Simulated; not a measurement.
## HfO2 (Fm-3m): in-plane stress against strain, fitted and tested on a withheld row

System: HfO2 (Fm-3m), 2 O and 1 Hf in the cell. From the study “HfO2 (Fm-3m): modes against biaxial strain in the (001) plane”.

Method: DFT LDA, scalar-relativistic, plane waves, PAW; PAW set soft_1. Settings shared by all rows: cutoff 420 eV. Spin-orbit coupling is left out, which can matter for the heavy elements here. The PAW files were made for PBE; the program adapts parts of them to the functional of the run, but their partial waves stay those of PBE, an approximation that was not tested in this session. Only the zone centre was solved, so an instability at another wavevector cannot show here.

Stress is positive in compression; energies are extrapolated to zero smearing, and E0 is that at rest; the axis is the normal of the plane; the edges not held and the atoms are relaxed in each cell.

Results; the value marked ? is withheld:

```tsv
strain (%)	in-plane stress (GPa)
-4	31.08
-3	22.55
-2	14.54
-1	7.03
0	0.00
1	-6.56
2	?
3	-18.37
4	-23.67
```

Q: Choose a law, fit it, and give the withheld in-plane stress (strain = 2 %).

**Law.** Hooke's law makes the stress proportional to the strain at first, and higher-order elasticity bends the line, so a cubic is fitted; stress is positive in compression. In symbols, σ = c0 + c1 x + c2 x² + c3 x³, x in %, with in-plane stress in GPa.

**Fit.** Least squares on 8 rows gives c0 = 0.0038218, c1 = -6.791, c2 = 0.23145 and c3 = -0.0032892.

```tsv
strain (%)	computed	fit	computed − fit
-4	31.08	31.082	-0.002
-3	22.55	22.549	0.001
-2	14.54	14.538	0.002
-1	7.03	7.030	0.000
0	0.00	0.004	-0.004
1	-6.56	-6.559	-0.001
3	-18.37	-18.375	0.005
4	-23.67	-23.667	-0.003
```

The slope at zero strain gives a biaxial modulus of −100 c1 = 679 GPa in the (001) plane.

**Prediction.** At strain = 2 % the law predicts -12.679 GPa. The computed value is -12.68 GPa, within one unit of its last digit of the prediction. The row lies between fitted rows, so this is an interpolation. The miss is of the size of the rounding of the printed values.

Measured cost of this study's runs, whether or not they are used above (LDA, HfO2, 3 atoms, cutoff 420 eV), all on 8 threads of Arm Neoverse N1, shared host:

| run | k-mesh | runs | wall time |
| --- | --- | --- | --- |
| cell relaxation | 6×6×6 | 1 | 2.2 s |
| cell relaxation | 8×8×8 | 10 | 1.7 to 5.9 s each |
| DFPT phonons | 8×8×8 | 9 | 11 to 61 s each |

[Logs are printed without paths, hosts, clocks, repeated set-up lines and the standing remarks that a program may print on its own settings, such as how far it seeks lower states.]

[Hosts, paths, dates, database ids (printed as entryN), source tags and the programs' standing remarks are cut or masked in the printed files.]
